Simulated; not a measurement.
# Levels of theory for the phonons of LaS (Fm-3m)

Aim: how much do the phonons of LaS (Fm-3m) hang on the functional and the potentials, and what does each cost?

Main program and level: unnamed code; DFT PBEsol, scalar-relativistic, plane waves, PAW; PAW set soft_1, in the first sound run; inputs show where later runs differ.

### 1. The starting structure

Symmetry: Fm-3m, No. 225, cubic system. The conventional cell has a = 5.854 Å, b = 5.854 Å, c = 5.854 Å, α = 90.00°, β = 90.00°, γ = 90.00°. La has 6 S at 2.93 Å nearest. Nearest to S lie 6 La at 2.93 Å. Farther neighbours and most contacts between anions are not listed.

### 2. Relaxation

The cell and atoms are relaxed, since residual forces and stress would shift the frequencies.

input.yaml

```yaml
crystal:
  lattice:
    - [0.0, 2.927, 2.927]
    - [2.927, 0.0, 2.927]
    - [2.927, 2.927, 0.0]
  atoms:
    - { symbol: La, position: [0.0, 0.0, 0.0] }
    - { symbol: S, position: [0.5, 0.5, 0.5] }
kpoints:
  mp_grid: { grid: [12, 12, 12] }
hamiltonian:
  xc: pbesol
  pseudopotentials: { kind: paw, paw: { folder: soft_1 }, xc_functional: pbe }
scf:
  occupations: { method: gaussian, width: 0.1 }
output:
  forces: true
  stress: true
  eigenvalues: true
  write_density: true
  write_potential: true
  elf: true
  volumetric_format: npy
relax:
  adjacent_minimum: "off"
  f_tol: 0.005
  max_steps: 80
  cell: { stress_tol: 0.05 }
```

Command:

```
$ dft run input.yaml --threads 4 --pin off --max-ram 16384MiB --backend cpu --events-out ev --progress --plain --runs-dir out
```

Numbers of over 12 decimals in the logs are rounded to 6 here.

Log:

```text
Engine: dft, aarch64-unknown-linux-gnu
Pseudopotentials: kind: paw
Pseudopotential: La, paw, valence charge 11, recommended cutoff 420 eV (normal), soft_1/La.paw
Pseudopotential: S, paw, valence charge 6, recommended cutoff 420 eV (normal), soft_1/S.paw
Functional definition: PBEsol
  exchange = pbesol_x
  correlation = pbesol_c
Crystal: 2 atoms, lattice volume = 50.153 Å³
Basis set: ecut = 420 eV, 941 PW (Γ), exchange–correlation on 60×60×60 points (8 copies of the dense FFT grid, shifted against one another)
Bands: 13, of which v1, the nominal top of the filled ones, is band 9 counted from 1 (8 counted from 0)
Symmetry: 48 space group operations
Space group: Fm-3m (ITA 225), of the structure as read, at distance tolerance 3.7e-5 Å
k-points: 72 of 1728
Non-local potential: La, projectors of the file, l = 0: 3, l = 1: 2, l = 2: 2, l = 3: 3
Non-local potential: S, projectors of the file, l = 0: 2, l = 1: 2, l = 2: 1
PAW form: soft (Blöchl's): semilocal exchange-correlation on the pseudo side does not see the compensation charge
PAW frozen core: La, regenerated for the run's functional, and the local potential with it (the file was generated under x = pbe(κ = 0.804, μ = 0.219515), c = pbe(β = 0.066725))
PAW frozen core: S, regenerated for the run's functional, and the local potential with it (the file was generated under x = pbe(κ = 0.804, μ = 0.219515), c = pbe(β = 0.066725))
PAW one-centre angular grid: La, 590 points (default); XC on 64 Gauss nodes
PAW one-centre angular grid: S, 110 points (default); XC on 64 Gauss nodes
Initial density: superposition of atomic densities (chi_scale 0.1, normalization cell, long waves kept (reshape's long-wave potential 0.00 eV rms))
Initial wavefunctions: pseudopotential atomic-orbital guess
Functional: x = pbesol(κ = 0.804, μ = 0.123457), c = pbesol(β = 0.046)
SCF iter   1: F=—  HF=-7051.011379 eV  |F-HF|=—  |Δ(HF+E_count)|=         —  Δρ=2.75e-2  dr2=6.22e-1  ethr=3.10e-3  ⟨swp⟩=5.4  Hψ=5039  notcnv=0
preconditioner: auto → Kerker (q_TF=auto, 2.278 Å⁻¹)  [metal: Δε(μ)=0.043 eV  Ē_g=11.159 eV  σ=0.100 eV  W_gap=0.24  n_scr=14 (ndim 8)  ℏωp=20.3 eV  f_vac=0.000  D(μ)=1.19/eV (n_scr^D=8)]
SCF iter   2: F=—  HF=-7050.862933 eV  |F-HF|=—  |Δ(HF+E_count)|=   1.48e-1  Δρ=1.22e-2  dr2=8.28e-2  ethr=3.10e-3  ⟨swp⟩=3.7  Hψ=2281  notcnv=0  defer=9
SCF iter   3: F=—  HF=-7050.846015 eV  |F-HF|=—  |Δ(HF+E_count)|=   1.69e-2  Δρ=4.62e-3  dr2=1.15e-2  ethr=4.87e-4  ⟨swp⟩=2.5  Hψ=1546  notcnv=0  defer=9
SCF iter   4: F=—  HF=-7050.843822 eV  |F-HF|=—  |Δ(HF+E_count)|=   2.19e-3  Δρ=1.00e-3  dr2=7.92e-4  ethr=6.74e-5  ⟨swp⟩=2.7  Hψ=1596  notcnv=0  defer=9
SCF iter   5: F=—  HF=-7050.843757 eV  |F-HF|=—  |Δ(HF+E_count)|=   6.44e-5  Δρ=2.00e-4  dr2=1.32e-5  ethr=4.66e-6  ⟨swp⟩=2.2  Hψ=1493  notcnv=0  defer=9
SCF iter   6: F=—  HF=-7050.843763 eV  |F-HF|=—  |Δ(HF+E_count)|=   6.03e-6  Δρ=3.19e-5  dr2=4.08e-7  ethr=7.77e-8  ⟨swp⟩=2.3  Hψ=1274  notcnv=0  defer=9
SCF iter   7: F=-7050.843764 eV  HF=-7050.843764 eV  |F-HF|=3.84e-9  |Δ(HF+E_count)|=   2.69e-7  Δρ=5.37e-6  dr2=1.05e-8  ethr=5.88e-10  ⟨swp⟩=11.5  Hψ=7731  notcnv=0
SCF 1 converged in 7 iterations: F = -7050.843764 eV  dr2 = 1.05e-8
  greatest PAW one-centre occupation: 0.970 electrons in one spin orbital (limit 2), on the La atom at site 0 (counted from 0), in its partial waves of l = 0
relax step   1: F+E_penalty+E_count = -7050.84376366 eV  Δ(F+E_penalty+E_count) = +0.000e0 eV  max|allowed force component| = 1.759e-30 eV/Å  Δτ_max = 0.0000 Å  P = -2.127 GPa  Ω = 50.153 Å³  (7 SCF iters, dr2 threshold 1.00e-7 eV, accepted)
Crystal: 2 atoms, lattice volume = 47.319 Å³
Initial density: handed on by an earlier stage of this run
Initial wavefunctions: those handed on with the density
iter 1 solved again at ethr=3.98e-6 eV; its pass at ethr=3.10e-3 eV (dr2=6.77e-4 eV) is discarded
SCF iter   1: F=—  HF=-7050.837389 eV  |F-HF|=—  |Δ(HF+E_count)|=         —  Δρ=1.40e-3  dr2=6.47e-4  ethr=3.98e-6  ⟨swp⟩=2.0  Hψ=9590  notcnv=0
preconditioner: auto → Kerker (q_TF=auto, 2.300 Å⁻¹)  [metal: Δε(μ)=0.050 eV  Ē_g=11.827 eV  σ=0.100 eV  W_gap=0.26  n_scr=14 (ndim 8)  ℏωp=20.9 eV  f_vac=0.000  D(μ)=0.87/eV (n_scr^D=0)]
SCF iter   2: F=—  HF=-7050.837196 eV  |F-HF|=—  |Δ(HF+E_count)|=   1.93e-4  Δρ=8.77e-4  dr2=2.80e-4  ethr=3.81e-6  ⟨swp⟩=1.0  Hψ=936  notcnv=0
SCF iter   3: F=—  HF=-7050.837108 eV  |F-HF|=—  |Δ(HF+E_count)|=   8.85e-5  Δρ=1.24e-4  dr2=1.14e-5  ethr=1.65e-6  ⟨swp⟩=1.3  Hψ=957  notcnv=0
SCF iter   4: F=—  HF=-7050.837109 eV  |F-HF|=—  |Δ(HF+E_count)|=   1.62e-6  Δρ=2.76e-5  dr2=5.40e-7  ethr=6.72e-8  ⟨swp⟩=3.0  Hψ=1559  notcnv=0
SCF iter   5: F=-7050.837109 eV  HF=-7050.837109 eV  |F-HF|=1.95e-8  |Δ(HF+E_count)|=   8.22e-8  Δρ=7.72e-6  dr2=2.75e-8  ethr=1.18e-9  ⟨swp⟩=10.7  Hψ=7465  notcnv=0
SCF 2 converged in 5 iterations: F = -7050.837109 eV  dr2 = 2.75e-8
relax step   2: F+E_penalty+E_count = -7050.83710934 eV  Δ(F+E_penalty+E_count) = +6.654e-3 eV  max|allowed force component| = 3.008e-30 eV/Å  Δτ_max = 0.0000 Å  P = +3.192 GPa  Ω = 47.319 Å³  energy of the carried Pulay correction = +2.609e-4 eV  (5 SCF iters, dr2 threshold 2.00e-7 eV, rejected (line search))
Crystal: 2 atoms, lattice volume = 48.980 Å³
iter 1 solved again at ethr=1.65e-6 eV; its pass at ethr=3.10e-3 eV (dr2=2.80e-4 eV) is discarded
SCF iter   1: F=—  HF=-7050.852393 eV  |F-HF|=—  |Δ(HF+E_count)|=         —  Δρ=8.41e-4  dr2=2.45e-4  ethr=1.65e-6  ⟨swp⟩=2.8  Hψ=9501  notcnv=0
preconditioner: auto → Kerker (q_TF=auto, 2.287 Å⁻¹)  [metal: Δε(μ)=0.044 eV  Ē_g=11.739 eV  σ=0.100 eV  W_gap=0.23  n_scr=14 (ndim 8)  ℏωp=20.5 eV  f_vac=0.000  D(μ)=0.93/eV (n_scr^D=0)]
SCF iter   2: F=—  HF=-7050.852322 eV  |F-HF|=—  |Δ(HF+E_count)|=   7.09e-5  Δρ=5.23e-4  dr2=1.05e-4  ethr=1.44e-6  ⟨swp⟩=1.0  Hψ=936  notcnv=0
SCF iter   3: F=—  HF=-7050.852290 eV  |F-HF|=—  |Δ(HF+E_count)|=   3.16e-5  Δρ=7.71e-5  dr2=4.78e-6  ethr=6.20e-7  ⟨swp⟩=1.3  Hψ=961  notcnv=0
SCF iter   4: F=—  HF=-7050.852293 eV  |F-HF|=—  |Δ(HF+E_count)|=   2.24e-6  Δρ=1.58e-5  dr2=1.69e-7  ethr=2.81e-8  ⟨swp⟩=2.5  Hψ=1489  notcnv=0
SCF iter   5: F=—  HF=-7050.852292 eV  |F-HF|=—  |Δ(HF+E_count)|=   6.69e-7  Δρ=5.25e-6  dr2=1.22e-8  ethr=9.92e-10  ⟨swp⟩=2.0  Hψ=1475  notcnv=0
SCF iter   6: F=—  HF=-7050.852292 eV  |F-HF|=—  |Δ(HF+E_count)|=   9.77e-9  Δρ=1.46e-6  dr2=1.60e-9  ethr=7.17e-11  ⟨swp⟩=2.2  Hψ=1343  notcnv=0
SCF iter   7: F=—  HF=-7050.852292 eV  |F-HF|=—  |Δ(HF+E_count)|=  3.55e-11  Δρ=4.40e-7  dr2=6.72e-11  ethr=9.44e-12  ⟨swp⟩=3.0  Hψ=1585  notcnv=0
SCF iter   8: F=-7050.852292 eV  HF=-7050.852292 eV  |F-HF|=0.00e0  |Δ(HF+E_count)|=  2.27e-11  Δρ=4.56e-8  dr2=8.83e-13  ethr=1.00e-12  ⟨swp⟩=6.2  Hψ=4059  notcnv=0
SCF 3 converged in 8 iterations: F = -7050.852292 eV  dr2 = 8.83e-13
relax step   3: F+E_penalty+E_count = -7050.85229204 eV  Δ(F+E_penalty+E_count) = -8.528e-3 eV  max|allowed force component| = 4.232e-30 eV/Å  Δτ_max = 0.0000 Å  P = -0.129 GPa  Ω = 48.980 Å³  energy of the carried Pulay correction = +1.062e-4 eV  (8 SCF iters, accepted)
[...]
relax step   4: F+E_penalty+E_count = -7050.85232680 eV  Δ(F+E_penalty+E_count) = -3.477e-5 eV  max|allowed force component| = 2.671e-30 eV/Å  Δτ_max = 0.0000 Å  P = -0.003 GPa  Ω = 48.911 Å³  energy of the carried Pulay correction = +1.125e-4 eV  (3 SCF iters, dr2 threshold 4.16e-8 eV, accepted)
Initial wavefunctions: pseudopotential atomic-orbital guess (no wavefunctions were taken with the density)
iter 1 solved again at ethr=1.43e-7 eV; its pass at ethr=3.10e-3 eV (dr2=2.43e-5 eV) is discarded
SCF iter   1: F=—  HF=-7050.852218 eV  |F-HF|=—  |Δ(HF+E_count)|=         —  Δρ=1.47e-5  dr2=2.40e-8  ethr=1.43e-7  ⟨swp⟩=3.9  Hψ=8561  notcnv=0
SCF iter   2: F=—  HF=-7050.852220 eV  |F-HF|=—  |Δ(HF+E_count)|=   1.55e-6  Δρ=7.96e-6  dr2=8.91e-9  ethr=1.41e-10  ⟨swp⟩=2.6  Hψ=1658  notcnv=0
SCF iter   3: F=—  HF=-7050.852220 eV  |F-HF|=—  |Δ(HF+E_count)|=   1.10e-8  Δρ=8.48e-7  dr2=5.47e-10  ethr=5.24e-11  ⟨swp⟩=2.7  Hψ=1556  notcnv=0
SCF iter   4: F=—  HF=-7050.852220 eV  |F-HF|=—  |Δ(HF+E_count)|=  5.91e-11  Δρ=3.21e-7  dr2=5.07e-11  ethr=3.22e-12  ⟨swp⟩=2.9  Hψ=1597  notcnv=0
SCF iter   5: F=-7050.852220 eV  HF=-7050.852220 eV  |F-HF|=5.46e-12  |Δ(HF+E_count)|=  5.46e-12  Δρ=1.14e-7  dr2=4.20e-12  ethr=1.00e-12  ⟨swp⟩=6.0  Hψ=4040  notcnv=0
SCF 5 converged in 5 iterations: F = -7050.852220 eV  dr2 = 4.20e-12
relax step   5: F+E_penalty+E_count = -7050.85221985 eV  Δ(F+E_penalty+E_count) = +1.069e-4 eV  max|allowed force component| = 4.059e-30 eV/Å  Δτ_max = 0.0000 Å  P = -0.005 GPa  Ω = 48.911 Å³  stress off target by 4.51e-3 GPa  SCF on the basis re-selected at this cell (its energy is not comparable with the rows above)  (5 SCF iters)
basis re-selected at this cell: Δ(F+E_penalty+E_count) = +1.069e-4 eV, ΔP = -0.002 GPa vs the last step (what re-selecting the basis moved, of the pressure what is left beyond the Pulay correction that the steps carried, after the strain that the cell walked since its last selection, with what the two solves' SCF thresholds leave and, on support functions, any second-order correction that the steps lacked; it is no m [...]
SCF converged after 5 iterations
Free energy (F): -7050.852220 eV
Harris-Foulkes:  -7050.852220 eV  (|F-HF|=5.46e-12)
Internal energy: -7050.847596 eV  (E = F + TS)
E sigma→0 (E₀):  -7050.849908 eV
Entropy (-TS):   -0.004624 eV (-2.312 meV/atom)
Fermi energy:    11.849460 eV
--- Per-component energies (eV) ---
  E_band       = -17.488756
  E_kinetic    = 294.393084
  E_local      = -368.280962  (includes V_loc(G=0)·N_el)
  E_nonlocal   = 123.870518
  E_hartree    = 123.568450
  E_xc         = -231.631881
  E_vxc        = -229.652359  (∫ρ·V_xc dr)
  E_paw        = -5921.856331  (= ΣΔE_a)
  E_vpaw       = -84.955959  (= ΣTr[D̂ρ^β])
  E_aug_tail   = -0.000001  (compensation charges beyond the density's cutoff)
  E_ewald      = -1071.141459
  E_core_change = 0.230986  (= ΣΔE_core)
  E_smearing   = -0.004624  (= −TS)
  E_closure    = 0.000000  (closes the sum)
  Σ components = -7050.852220   (vs F -7050.852220, Δ=0.00e0)
--- Forces (eV/Å), atoms counted from 1 ---
  atom   1  La    -0.00000000     0.00000000     0.00000000
  atom   2  S      0.00000000    -0.00000000     0.00000000
  max |Σ_I F_I| component: 8.18e-30 eV/Å
--- Stress (GPa, compression-positive) ---
       -0.004513      -0.000000      -0.000000
       -0.000000      -0.004513      -0.000000
       -0.000000      -0.000000      -0.004513
  P = ⅓ Tr σ = -0.0045 GPa (-0.045 kbar)
--- Band table (eV; the first three rows and the last of 72) ---
  k-point 0: bands = [... 5 lower, 8.6429, 8.6429, 8.6429, 12.0384, 12.0384, 12.0384, 13.0467, 13.0467]
  k-point 1: bands = [... 5 lower, 8.3882, 8.4865, 8.4865, 11.9966, 12.1427, 12.1427, 13.2204, 13.2204]
  k-point 2: bands = [... 5 lower, 7.7986, 8.1219, 8.1219, 11.9806, 12.4275, 12.4275, 13.5239, 13.5239]
  k-point 71: bands = [... 5 lower, 7.1209, 8.1779, 8.1779, 12.3301, 12.3301, 13.7010, 13.7010, 13.7629]
--- Relaxed structure (4 steps of the walk, 3 accepted, 1 SCFs on fresh bases) ---
  F+E_penalty+E_count = -7050.85221985 eV   max|allowed force component| = 4.059e-30 eV/Å   (the final SCF, on the basis selected at the relaxed cell)
  cell:  # Å, volume = 48.9109 Å³
    - [0, 2.902631, 2.902631]
    - [2.902631, 0, 2.902631]
    - [2.902631, 2.902631, 0]
  atoms:
    - { symbol: La, position: [0, 0, 0] }
    - { symbol: S, position: [0.5, 0.5, 0.5] }
```

Wall time 5 s (4 threads of Arm Neoverse V1, shared host); peak memory 0.4 GiB; 18 s of CPU time.

This run has no spin polarisation although its electron count is odd.

The steps of the relaxation:

| step | energy less that of the first step (eV) | largest force component (eV/Å) | pressure (GPa) | volume (Å³) |
| --- | --- | --- | --- | --- |
| 1 | 0.0000 | 0.0000 | -2.13 | 50.15 |
| 2 | 0.0067 | 0.0000 | 3.19 | 47.32 |
| 3 | -0.0085 | 0.0000 | -0.13 | 48.98 |
| 4 | -0.0086 | 0.0000 | 0.00 | 48.91 |
| 5* | -0.0085 | 0.0000 | 0.00 | 48.91 |

Relaxation steps marked * repeat the geometry before them on a plane-wave basis chosen anew for their cell, so energy and pressure can jump there. Relaxation step 2 was tried and not accepted.

Forces are held to the 48 operations that the run works with; a distortion that breaks them can't arise in this run.

| conventional cell, symmetrised | before | after | change |
| --- | --- | --- | --- |
| a (Å) | 5.854 | 5.805 | -0.8 % |
| b (Å) | 5.854 | 5.805 | -0.8 % |
| c (Å) | 5.854 | 5.805 | -0.8 % |
| volume (Å³/atom) | 25.08 | 24.46 | -2.5 % |

Final coordinates:

```cif
data_structure
_symmetry_space_group_name_H-M 'P 1'
_symmetry_Int_Tables_number 1
_cell_length_a 4.1049
_cell_length_b 4.1049
_cell_length_c 4.1049
_cell_angle_alpha 60.000
_cell_angle_beta 60.000
_cell_angle_gamma 60.000
_cell_volume 48.91
loop_
_atom_site_label
_atom_site_type_symbol
_atom_site_fract_x
_atom_site_fract_y
_atom_site_fract_z
_atom_site_occupancy
La1 La 0.00000 0.00000 0.00000 1
S2 S 0.50000 0.50000 0.50000 1
```

Numbers from this step:

```yaml
pressure: -0.004513 GPa
volume_per_atom: 24.46 Å³
gap_on_the_k_mesh: 0 eV
```

Electrostatic potential energy in the ac plane of the conventional cell at fractional y = 0.000, with atoms of La and S within 0.2 Å of it. With pseudopotentials it is smooth inside the atoms' cores, unlike the true potential.

Ten even steps from '0' (-29 eV) to '9' (13 eV), each cell a mean:
```
4027982000698402
0158996214899620
4579999878999864
8899999999999998
9999998777899999
5799975213689986
0279851010379840
1059840461179710
0069840240279820
1489962001589962
7899986445799998
9999999888999999
7789999999999987
1368998657999752
1037984002798510
6117971010598404
```
Columns run along a (5.8 Å; values clipped at the 3rd and 97th percentile), rows up along c (5.8 Å), edges of the conventional cell, whose origin can differ from the input's. Atoms in or near the plane, at fractional coordinates: La at (0.00, 0.00), La at (0.50, 0.50), S at (0.50, 0.00), S at (0.00, 0.50).

ELF in the ac plane of the conventional cell at fractional y = 0.000, with atoms of La and S within 0.2 Å of it. It is the smooth field of the valence electrons, not physical close to the nuclei.

Ten even steps from '_' (0.08) to '@' (0.82), each cell a mean:
```
::##@@----%%@@--..##@@++::##%%==
%%@@##::::%%@@@@%%@@@@++..++@@%%
##**--__..++%%%%@@%%**--__..++##
::..______..::----::::______..::
**++==..____::--==--..____--++++
@@@@%%==__--##@@@@%%++..::**@@@@
++%%@@++..**@@##**%%%%--::%%@@##
__++@@**::##%%::__**@@==--@@%%..
..##@@++::##%%==::##@@----%%@@--
%%@@@@++..++@@%%%%@@##::::%%@@@@
@@%%**--__..++####**--__..++%%%%
--::::______..::::..______..::--
==--..____--++++**++==..____::--
@@%%++..::**@@@@@@@@%%==__--##@@
**%%%%--::%%@@##++%%@@++..**@@##
__**@@==--@@%%..__++@@**::##%%::
```
Columns run along a (5.8 Å), rows up along c (5.8 Å), edges of the conventional cell, whose origin can differ from the input's. Atoms in or near the plane, at fractional coordinates: La at (0.00, 0.00), La at (0.50, 0.50), S at (0.50, 0.00), S at (0.00, 0.50).

Valence density in the ac plane of the conventional cell at fractional y = 0.000, with atoms of La and S within 0.2 Å of it. It is the smooth field of the valence electrons, not physical close to the nuclei.

Ten even steps from '_' (0.1 e/Å³) to '@' (1.8 e/Å³), each cell a mean:
```
@@@@++....::++==--++--....--%%@@
%%##--____..--++++==::____::++%%
==::..______..::::::..______::--
..____________....____________..
....__________..::..__________..
==--..____..--++**==::____..::--
++++--..__::##@@@@%%==..__::==++
..++==....==%%@@@@@@**::..::++--
--++--....--%%@@@@@@++....::++==
++==::____::++%%%%##--____..--++
::::..______::--==::..______..::
..____________....____________..
::..__________......__________..
**==::____..::--==--..____..--++
@@%%==..__::==++++++--..__::##@@
@@@@**::..::++--..++==....==%%@@
```
Columns run along a (5.8 Å), rows up along c (5.8 Å), edges of the conventional cell, whose origin can differ from the input's. Atoms in or near the plane, at fractional coordinates: La at (0.00, 0.00), La at (0.50, 0.50), S at (0.50, 0.00), S at (0.00, 0.50).

In this step the volume went from 25.08 to 24.46 Å³/atom.

### 3. Relaxing to small forces for the phonons

Phonons need a cell at rest on their own settings, so the relaxation is repeated with tight tolerances on forces and stress, using the mesh and the filling of the phonon run that follows.

input.yaml, the sections that differ from step 2:

```yaml
crystal:
  lattice:
    - [0.0, 2.902631149, 2.902631149]
    - [2.902631149, 0.0, 2.902631149]
    - [2.902631149, 2.902631149, 0.0]
  atoms:
    - { symbol: La, position: [0.0, 0.0, 0.0] }
    - { symbol: S, position: [0.5, 0.5, 0.5] }
scf:
  occupations: { method: methfessel_paxton, width: 0.2 }
output:
  forces: true
  stress: true
  eigenvalues: true
relax:
  adjacent_minimum: "off"
  f_tol: 0.001
  max_steps: 60
  cell: { stress_tol: 0.01 }
# kpoints, hamiltonian: as in step 2
```

Log:

```text
[...]
Crystal: 2 atoms, lattice volume = 48.911 Å³
Basis set: ecut = 420 eV, 941 PW (Γ), exchange–correlation on 60×60×60 points (8 copies of the dense FFT grid, shifted against one another)
Bands: 13, of which v1, the nominal top of the filled ones, is band 9 counted from 1 (8 counted from 0)
Symmetry: 48 space group operations
[...]
k-points: 72 of 1728
[...]
k-point 71: bands = [... 5 lower, 7.1228, 8.1804, 8.1804, 12.3320, 12.3320, 13.7025, 13.7025, 13.7645]
--- Relaxed structure (3 steps of the walk, 2 accepted, 1 SCFs on fresh bases) ---
[...]
cell:  # Å, volume = 48.9021 Å³
    - [0, 2.902458, 2.902458]
    - [2.902458, 0, 2.902458]
    - [2.902458, 2.902458, 0]
  atoms:
    - { symbol: La, position: [0, 0, 0] }
    - { symbol: S, position: [0.5, 0.5, 0.5] }
[key lines of the parts left out:]
SCF converged after 5 iterations
Free energy (F): -7050.849440 eV
Fermi energy:    11.848432 eV
P = ⅓ Tr σ = -0.0000 GPa (-0.000 kbar)
```

Elapsed: 3.7 s, on 4 threads; peak memory 0.39 GiB.

Little changed from the start: no atom moved by 0.005 Å and no cell edge by 0.1 %.

Numbers from this step:

- pressure: -3.14e-5 GPa
- volume per atom: 24.45 Å³

The forces vanish by symmetry and the pressure is 0.000 GPa, within the tolerances set. The cell now holds 24.45 Å³/atom.

[end of part 1 of 2]

[Logs are printed without paths, hosts, clocks, repeated set-up lines and the standing remarks that a program may print on its own settings, such as how far it seeks lower states.]

[Hosts, paths, dates, database ids (printed as entryN), source tags and the programs' standing remarks are cut or masked in the printed files.]
